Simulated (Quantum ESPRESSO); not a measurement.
# CaF2 (Fluorite): zone-centre phonons, part 2 of 2

Which modes does CaF2 (Fluorite) have at the zone centre?

Quantum ESPRESSO 7.5; DFT LDA, scalar-relativistic, plane waves, PseudoDojo norm-conserving pseudopotentials.

So far. Step 2 (A probe with smearing): A gap of 6.9 eV opens on this mesh, so the crystal is taken as an insulator; the start stands at -6.8 GPa. Step 4 (Ground state): The cell stands at -0.011 GPa, close enough for phonons. The relaxed cell has a = 5.320 Å (conventional setting).

## (5) Linear response at Γ

At q = 0 one unit cell holds all displacements; symmetry groups them into irreducible representations that are solved one by one. The response to a field gives ε∞ and the Born charges, which polar modes need.

File ph.in:

```
phonons
 &inputph
    prefix='x',
    outdir='./tmp',
    fildyn='g.dyn',
    tr2_ph=1.0d-18,
    epsil=.true.,
 /
0.000000000000 0.000000000000 0.000000000000
```

On the command line:

```bash
> OMP_NUM_THREADS=1 mpirun -n 4 ph.x -nk 4 -in ph.in > ph.out
```

The program printed:

```text
[banners, grids, parts of the stress and lines that vanish by symmetry left out]
[banner, memory and clock lines left out]
Program PHONON v.7.5

     ./tmp/x.save/

     IMPORTANT: XC functional enforced from input :
     Exchange-correlation= PW
                           (   1   4   0   0   0   0   0)
     Any further DFT definition will be discarded
     Please, verify this is what you really want

     G-vector sticks info

     Reading collected, re-writing distributed wavefunctions in ./tmp/

     Number and degeneracy of irreps per q-point
       N         xq(1)         xq(2)         xq(3)   N irreps
       1   0.000000000   0.000000000   0.000000000       3
        3   3   3

     Calculation of q =    0.0000000   0.0000000   0.0000000

     phonons

     bravais-lattice index     =            0
     lattice parameter (alat)  =       7.1094  a.u.
     unit-cell volume          =     254.0825 (a.u.)^3
     number of atoms/cell      =            3
     number of atomic types    =            2
     kinetic-energy cut-off    =      84.0000  Ry
     charge density cut-off    =     336.0000  Ry
     convergence threshold     =      1.0E-18
     beta                      =       0.7000
     number of iterations used =            4
     Exchange-correlation= PW
                           (   1   4   0   0   0   0   0)

     celldm(1)=    7.10935  celldm(2)=    0.00000  celldm(3)=    0.00000
     celldm(4)=    0.00000  celldm(5)=    0.00000  celldm(6)=    0.00000

     crystal axes: (cart. coord. in units of alat)
               a(1) = (  0.0000  0.7071  0.7071 )
               a(2) = (  0.7071  0.0000  0.7071 )
               a(3) = (  0.7071  0.7071  0.0000 )

     reciprocal axes: (cart. coord. in units 2 pi/alat)
               b(1) = ( -0.7071  0.7071  0.7071 )
               b(2) = (  0.7071 -0.7071  0.7071 )
               b(3) = (  0.7071  0.7071 -0.7071 )

     Atoms inside the unit cell:

     Cartesian axes

     site n.  atom      mass           positions (alat units)
        1  Ca     40.0780   tau(    1) = (    0.00000    0.00000    0.00000  )
        2  F      18.9984   tau(    2) = (    0.35355    0.35355    0.35355  )
        3  F      18.9984   tau(    3) = (    1.06066    1.06066    1.06066  )

     Computing dynamical matrix for
                    q = (   0.0000000   0.0000000   0.0000000 )

     49 Sym.Ops. (with q -> -q+G )

     G cutoff =  430.1693  (  26469 G-vectors)     FFT grid: ( 45, 45, 45)
     number of k points=    16
                       cart. coord. in units 2pi/alat
        k(    1) = (   0.0000000   0.0000000   0.0000000), wk =   0.0092593
        k(    2) = (   0.1178511   0.1178511  -0.1178511), wk =   0.0740741
        k(    3) = (   0.2357023   0.2357023  -0.2357023), wk =   0.0740741
        [... further k-points left out ...]

     PseudoPot. # 1 for Ca read from file:
     ./pseudo/Ca.upf
     Pseudo is Norm-conserving + core correction, Zval = 10.0
     Using radial grid of 1724 points,  6 beta functions with:
                l(1) =   0
                l(2) =   0
                l(3) =   1
                l(4) =   1
                l(5) =   2
                l(6) =   2

     PseudoPot. # 2 for F  read from file:
     ./pseudo/F.upf
     Pseudo is Norm-conserving + core correction, Zval =  7.0
     Using radial grid of  824 points,  5 beta functions with:
                l(1) =   0
                l(2) =   0
                l(3) =   1
                l(4) =   1
                l(5) =   2

     Mode symmetry, O_h (m-3m)  point group:

     Electric field:
     Dielectric constant
     Born effective charges as d Force / d E

     Atomic displacements:
     There are    3 irreducible representations

     Representation     1      3 modes -  To be done

     Representation     2      3 modes -  To be done

     Representation     3      3 modes -  To be done

     Alpha used in Ewald sum =   2.8000

     Electric Fields Calculation

      iter #   1   av.it.:   6.7
      thresh= 1.000E-02 alpha_mix =  0.700 |ddv_scf|^2 =  2.109E-08

      iter #   2   av.it.:  13.0
      thresh= 1.452E-05 alpha_mix =  0.700 |ddv_scf|^2 =  2.920E-09

      iter #   3   av.it.:  12.7
      thresh= 5.404E-06 alpha_mix =  0.700 |ddv_scf|^2 =  4.223E-11

      iter #   4   av.it.:  12.9
      thresh= 6.498E-07 alpha_mix =  0.700 |ddv_scf|^2 =  8.185E-13

      iter #   5   av.it.:  12.4
      thresh= 9.047E-08 alpha_mix =  0.700 |ddv_scf|^2 =  1.547E-14

      iter #   6   av.it.:  12.7
      thresh= 1.244E-08 alpha_mix =  0.700 |ddv_scf|^2 =  3.276E-17

      iter #   7   av.it.:  12.2
      thresh= 5.724E-10 alpha_mix =  0.700 |ddv_scf|^2 =  1.497E-18

      iter #   8   av.it.:  12.5
      thresh= 1.224E-10 alpha_mix =  0.700 |ddv_scf|^2 =  8.407E-21

     End of electric fields calculation

          Dielectric constant in cartesian axis

          (       2.364203051      -0.000000000       0.000000000 )
          (       0.000000000       2.364203051       0.000000000 )
          (       0.000000000       0.000000000       2.364203051 )

          Effective charges (d Force / dE) in cartesian axis without acoustic sum rule applied (asr)

           atom    1  Ca    Mean Z*:        2.38211
      Ex  (        2.38211       -0.00000        0.00000 )
      Ey  (       -0.00000        2.38211        0.00000 )
      Ez  (        0.00000        0.00000        2.38211 )
           atom    2  F     Mean Z*:       -1.19062
      Ex  (       -1.19062        0.00000        0.00000 )
      Ey  (        0.00000       -1.19062        0.00000 )
      Ez  (        0.00000        0.00000       -1.19062 )
           atom    3  F     Mean Z*:       -1.19062
      Ex  (       -1.19062        0.00000        0.00000 )
      Ey  (        0.00000       -1.19062        0.00000 )
      Ez  (        0.00000        0.00000       -1.19062 )

          Effective charges Sum: Mean:        0.00087
              0.00087        0.00000        0.00000
              0.00000        0.00087        0.00000
              0.00000        0.00000        0.00087

          Effective charges (d Force / dE) in cartesian axis with asr applied:
           atom    1  Ca    Mean Z*:        2.38182
      E*x (        2.38182       -0.00000        0.00000 )
      E*y (       -0.00000        2.38182       -0.00000 )
      E*z (       -0.00000       -0.00000        2.38182 )
           atom    2  F     Mean Z*:       -1.19091
      E*x (       -1.19091        0.00000       -0.00000 )
      E*y (        0.00000       -1.19091        0.00000 )
      E*z (       -0.00000       -0.00000       -1.19091 )
           atom    3  F     Mean Z*:       -1.19091
      E*x (       -1.19091       -0.00000        0.00000 )
      E*y (        0.00000       -1.19091        0.00000 )
      E*z (        0.00000        0.00000       -1.19091 )

     Representation #   1 modes #   1   2   3

     Self-consistent Calculation

      iter #   1   av.it.:   7.7
      thresh= 1.000E-02 alpha_mix =  0.700 |ddv_scf|^2 =  9.053E-07

      iter #   2   av.it.:  12.8
      thresh= 9.515E-05 alpha_mix =  0.700 |ddv_scf|^2 =  5.996E-09

      iter #   3   av.it.:  12.9
      thresh= 7.744E-06 alpha_mix =  0.700 |ddv_scf|^2 =  2.561E-11

      iter #   4   av.it.:  13.0
      thresh= 5.061E-07 alpha_mix =  0.700 |ddv_scf|^2 =  3.070E-13

      iter #   5   av.it.:  12.7
      thresh= 5.541E-08 alpha_mix =  0.700 |ddv_scf|^2 =  2.364E-16

      iter #   6   av.it.:  12.6
      thresh= 1.538E-09 alpha_mix =  0.700 |ddv_scf|^2 =  9.086E-18

[...]
End of self-consistent calculation

     Convergence has been achieved

     Representation #   2 modes #   4   5   6

     Self-consistent Calculation

[...]
End of self-consistent calculation

     Convergence has been achieved

     Representation #   3 modes #   7   8   9

     Self-consistent Calculation

      iter #   1   av.it.:   7.4
      thresh= 1.000E-02 alpha_mix =  0.700 |ddv_scf|^2 =  8.707E-07

      iter #   2   av.it.:  12.8
      thresh= 9.331E-05 alpha_mix =  0.700 |ddv_scf|^2 =  1.119E-07

      iter #   3   av.it.:  12.7
      thresh= 3.345E-05 alpha_mix =  0.700 |ddv_scf|^2 =  8.976E-10

      iter #   4   av.it.:  12.6
      thresh= 2.996E-06 alpha_mix =  0.700 |ddv_scf|^2 =  3.576E-12

      iter #   5   av.it.:  12.7
      thresh= 1.891E-07 alpha_mix =  0.700 |ddv_scf|^2 =  1.046E-14

      iter #   6   av.it.:  12.8
      thresh= 1.023E-08 alpha_mix =  0.700 |ddv_scf|^2 =  1.152E-16

      iter #   7   av.it.:  13.3
      thresh= 1.073E-09 alpha_mix =  0.700 |ddv_scf|^2 =  3.204E-19

     End of self-consistent calculation

     Convergence has been achieved

     Number of q in the star =    1
     List of q in the star:
          1   0.000000000   0.000000000   0.000000000

          Dielectric constant in cartesian axis

          (       2.364203051      -0.000000000       0.000000000 )
          (       0.000000000       2.364203051       0.000000000 )
          (       0.000000000       0.000000000       2.364203051 )

          Effective charges (d Force / dE) in cartesian axis without acoustic sum rule applied (asr)

           atom    1  Ca    Mean Z*:        2.38211
      Ex  (        2.38211       -0.00000        0.00000 )
      Ey  (       -0.00000        2.38211        0.00000 )
      Ez  (        0.00000        0.00000        2.38211 )
           atom    2  F     Mean Z*:       -1.19062
      Ex  (       -1.19062        0.00000        0.00000 )
      Ey  (        0.00000       -1.19062        0.00000 )
      Ez  (        0.00000        0.00000       -1.19062 )
           atom    3  F     Mean Z*:       -1.19062
      Ex  (       -1.19062        0.00000        0.00000 )
      Ey  (        0.00000       -1.19062        0.00000 )
      Ez  (        0.00000        0.00000       -1.19062 )

          Effective charges Sum: Mean:        0.00087
              0.00087        0.00000        0.00000
              0.00000        0.00087        0.00000
              0.00000        0.00000        0.00087

          Effective charges (d Force / dE) in cartesian axis with asr applied:
           atom    1  Ca    Mean Z*:        2.38182
      E*x (        2.38182       -0.00000        0.00000 )
      E*y (       -0.00000        2.38182       -0.00000 )
      E*z (       -0.00000       -0.00000        2.38182 )
           atom    2  F     Mean Z*:       -1.19091
      E*x (       -1.19091        0.00000       -0.00000 )
      E*y (        0.00000       -1.19091        0.00000 )
      E*z (       -0.00000       -0.00000       -1.19091 )
           atom    3  F     Mean Z*:       -1.19091
      E*x (       -1.19091       -0.00000        0.00000 )
      E*y (        0.00000       -1.19091        0.00000 )
      E*z (        0.00000        0.00000       -1.19091 )

     Diagonalizing the dynamical matrix

     q = (    0.000000000   0.000000000   0.000000000 )

 **************************************************************************
     freq (    1) =      -0.078152 [THz] =      -2.606864 [cm-1]
     freq (    2) =      -0.078152 [THz] =      -2.606864 [cm-1]
     freq (    3) =      -0.078152 [THz] =      -2.606864 [cm-1]
     freq (    4) =       8.358809 [THz] =     278.819849 [cm-1]
     freq (    5) =       8.358809 [THz] =     278.819849 [cm-1]
     freq (    6) =       8.358809 [THz] =     278.819849 [cm-1]
     freq (    7) =      10.180154 [THz] =     339.573379 [cm-1]
     freq (    8) =      10.180154 [THz] =     339.573379 [cm-1]
     freq (    9) =      10.180154 [THz] =     339.573379 [cm-1]
 **************************************************************************

     Mode symmetry, O_h (m-3m)  point group:

     freq (   1-   3) =         -2.6  [cm-1]   --> T_1u G_15  G_4- I
     freq (   4-   6) =        278.8  [cm-1]   --> T_1u G_15  G_4- I
     freq (   7-   9) =        339.6  [cm-1]   --> T_2g G_25' G_5+ R
```

Wall time 69 s (4 MPI ranks of Intel Xeon 6975P-C (Granite Rapids), shared host); 4.6 min of CPU time.

This step gave:

```
miss of the charge sum rule                                       : 8.70e-4 e
largest acoustic frequency at the zone centre before the sum rule : -2.61 cm⁻¹
highest optical zone-centre mode (no LO-TO term)                  : 339.6 cm⁻¹
lowest optical zone-centre mode                                   : 278.8 cm⁻¹
mean high-frequency dielectric constant                           : 2.364
largest Born charge in size (third of the trace)                  : 2.382 e
```

Born charge (rows field, columns displacement), before the sum rule (e), principal values of the symmetric part by kind of site:

| atom | atoms with these values | low | middle | high | mean |
| --- | --- | --- | --- | --- | --- |
| Ca1 | 1 | 2.38 | 2.38 | 2.38 | 2.38 |
| F2 | 2 | -1.19 | -1.19 | -1.19 | -1.19 |

In full for Ca1:

```
2.38 0.00 0.00
0.00 2.38 0.00
0.00 0.00 2.38
```

High-frequency dielectric tensor:

```
2.36 0.00 0.00
0.00 2.36 0.00
0.00 0.00 2.36
```

The acoustic modes at Γ come out as far as 2.6 cm⁻¹ from zero, where they should vanish, a small numerical error; the Born charges miss their sum rule by 8.7e-4 e, which is good.

## (6) Zone-centre analysis

A rigid shift of the crystal must cost nothing, but grids and finite bases break this; the acoustic sum rule is imposed before the matrix is diagonalised again. With Born charges the intensities follow, and the static dielectric tensor.

File dynmat.in:

```
 &input
    fildyn='g.dyn',
    asr='simple',
    fileig='dynmat.eig',
    lperm=.true.,
 /
```

On the command line:

```bash
> dynmat.x -in dynmat.in > dynmat.out
```

The program printed:

```text
[banner, memory and clock lines left out]
Program DYNMAT v.7.5

     Reading Dynamical Matrix from file g.dyn
     ...Force constants read
     ...epsilon and Z* read
     A direction for q was not specified:TO-LO splitting will be absent

     Polarizability (A^3 units)
     multiply by 0.687411 for Clausius-Mossotti correction
         4.087402    0.000000    0.000000
        -0.000000    4.087402    0.000000
         0.000000    0.000000    4.087402

     IR activities are in (D/A)^2/amu units

# mode   [cm-1]    [THz]      IR
    1     -0.00   -0.0000    0.0000
    2     -0.00   -0.0000    0.0000
    3      0.00    0.0000    0.0000
    4    278.83    8.3592    6.7103
    5    278.83    8.3592    6.7103
    6    278.83    8.3592    6.7103
    7    339.59   10.1806    0.0000
    8    339.59   10.1806    0.0000
    9    339.59   10.1806    0.0000

Electronic dielectric permittivity tensor (relative, adimensional)
         2.364203    0.000000    0.000000
        -0.000000    2.364203    0.000000
         0.000000    0.000000    2.364203

 ... with zone-center polar mode contributions
         7.253353   -0.000000    0.000000
        -0.000000    7.253353    0.000000
         0.000000    0.000000    7.253353

[end of the log left out, with the tail of the file of modes that dynmat.x writes under the same name]
```

Run time: 0.71 s. Hardware: 1 thread.

This step gave:

| Quantity | Value |
| --- | --- |
| mean static dielectric constant | 7.253 |

Unit eigenvectors of the mass-weighted matrix after the sum rule; no LO-TO term. The modes at Γ (shares of kinetic energy by element, %):

| mode | frequency (cm⁻¹) | symmetry | Ca % | F % |
| --- | --- | --- | --- | --- |
| 1 | 0.0 | acoustic | 51 | 49 |
| 2 | 0.0 | acoustic | 51 | 49 |
| 3 | 0.0 | acoustic | 51 | 49 |
| 4 | 278.8 | T1u | 49 | 51 |
| 5 | 278.8 | T1u | 49 | 51 |
| 6 | 278.8 | T1u | 49 | 51 |
| 7 | 339.6 | T2g | 0 | 100 |
| 8 | 339.6 | T2g | 0 | 100 |
| 9 | 339.6 | T2g | 0 | 100 |

Displacements in mode 5 (278.8 cm⁻¹), the largest set to 1:
```
Ca1  0.11  0.95  0.19
F2  -0.12 -1.00 -0.20
F3  -0.12 -1.00 -0.20
```

Displacements in mode 8 (339.6 cm⁻¹), the largest set to 1:
```
Ca1  0.00  0.00  0.00
F2  -0.02  1.00  0.14
F3   0.02 -1.00 -0.14
```

Degenerate modes summed, no LO-TO term. Infrared lines, with heights relative to the strongest:

| position (cm⁻¹) | lines merged | label | IR intensity, relative |
| --- | --- | --- | --- |
| 279 | 3 | T1u | 100 |
| 340 | 3 | T2g | 0.0 |

Static dielectric tensor (ions relaxed, fixed cell):

```
7.25 0.00 0.00
0.00 7.25 0.00
0.00 0.00 7.25
```

The rule moves no optical mode by more than 0.1 cm⁻¹.

## (7) Modes along a direction of q (1 0 0)

A longitudinal polar mode sets up a macroscopic field that stiffens it; the term hangs on the direction from which q goes to zero.

File dynmat.in:

```
 &input
    fildyn='g.dyn',
    asr='simple',
    fileig='dynmat.eig',
    q(1)=1.0,
    q(2)=0.0,
    q(3)=0.0,
 /
```

On the command line:

```bash
> dynmat.x -in dynmat.in > dynmat.out
```

The program printed:

```text
[banner, memory and clock lines left out]
Program DYNMAT v.7.5

     Reading Dynamical Matrix from file g.dyn
     ...Force constants read
     ...epsilon and Z* read

     Polarizability (A^3 units)
     multiply by 0.687411 for Clausius-Mossotti correction
         4.087402    0.000000    0.000000
        -0.000000    4.087402    0.000000
         0.000000    0.000000    4.087402

     IR activities are in (D/A)^2/amu units

# mode   [cm-1]    [THz]      IR
    1     -0.00   -0.0000    0.0000
    2      0.00    0.0000    0.0000
    3      0.00    0.0000    0.0000
    4    278.83    8.3592    6.7103
    5    278.83    8.3592    6.7103
    6    339.59   10.1806    0.0000
    7    339.59   10.1806    0.0000
    8    339.59   10.1806    0.0000
    9    488.39   14.6417    6.7103

[end of the log left out, with the tail of the file of modes that dynmat.x writes under the same name]
```

It took 0.66 s on 1 thread.

Numbers from this step:

- highest mode moved by the LO-TO term: 488.4 cm⁻¹

Zone-centre frequencies as printed; negative means imaginary. Modes:

| mode | frequency (cm⁻¹) |
| --- | --- |
| 1 | 0 |
| 2 | 0 |
| 3 | 0 |
| 4 | 278.8 |
| 5 | 278.8 |
| 6 | 339.6 |
| 7 | 339.6 |
| 8 | 339.6 |
| 9 | 488.4 |

The field moves one mode, from 279 to 488 cm⁻¹; the others stay.

## (8) Summary of results

```json
{
  "space group after relaxation": "Fm-3m",
  "volume per atom": "12.6 Å³",
  "gap on the k-mesh": "7.43 eV",
  "highest optical zone-centre mode (no LO-TO term)": "339.6 cm⁻¹",
  "lowest optical zone-centre mode": "278.8 cm⁻¹",
  "highest mode moved by the LO-TO term": "488.4 cm⁻¹",
  "mean high-frequency dielectric constant": "2.36",
  "largest Born charge in size (third of the trace)": "2.38 e",
  "mean static dielectric constant": "7.25",
  "imaginary optical modes at the zone centre (no q mesh in this session)": "none"
}
```

**Reading.** At the LDA level the optical modes of CaF2 (Fluorite) at the zone centre (no LO-TO term) run from 279 to 340 cm⁻¹. Along the directions run, the highest mode that the macroscopic field moves lies at 488 cm⁻¹. Lattice motion raises the mean dielectric constant from 2.364 to 7.253. The Born charge of Ca is 2.382 e against a formal charge of +2, somewhat above it. Of the 6 optical modes, 3 are infrared active alone and 3 are Raman active alone; inversion symmetry keeps the two sets apart. Left out of this account: PBE with PseudoDojo NC, since it is gradient-corrected and no frozen-mode check or second program bears its response out; PBEsol with PseudoDojo NC, since it is gradient-corrected and no frozen-mode check or second program bears its response out. What is said of the levels holds for those shown. These are harmonic frequencies at zero temperature: anharmonic shifts and linewidths and thermal expansion are left out.

Computed beside measured:

```
                                       quantity  measured  LDA PseudoDojo norm-conserving, Quantum ESPRESSO
static dielectric constant (mean of the tensor)     6.483                                    7.25 (+11.9 %)
```

Measured values from arxiv:1209.0110 (2012).

How well it matches: The static dielectric constant is off by +11.9 %: fair agreement. The grades are ours: good and fair within 10 and 25 % for the static dielectric constant. Zero-point motion and thermal expansion (measured at up to 15 K) are not in the computed static dielectric constant.

[Host names and launcher messages were left out of these logs when they were recorded.]

[Logs are printed without paths, hosts, clocks, repeated set-up lines and the standing remarks that a program may print on its own settings, such as how far it seeks lower states.]

[Hosts, paths, dates, database ids (printed as entryN), source tags and the programs' standing remarks are cut or masked in the printed files.]
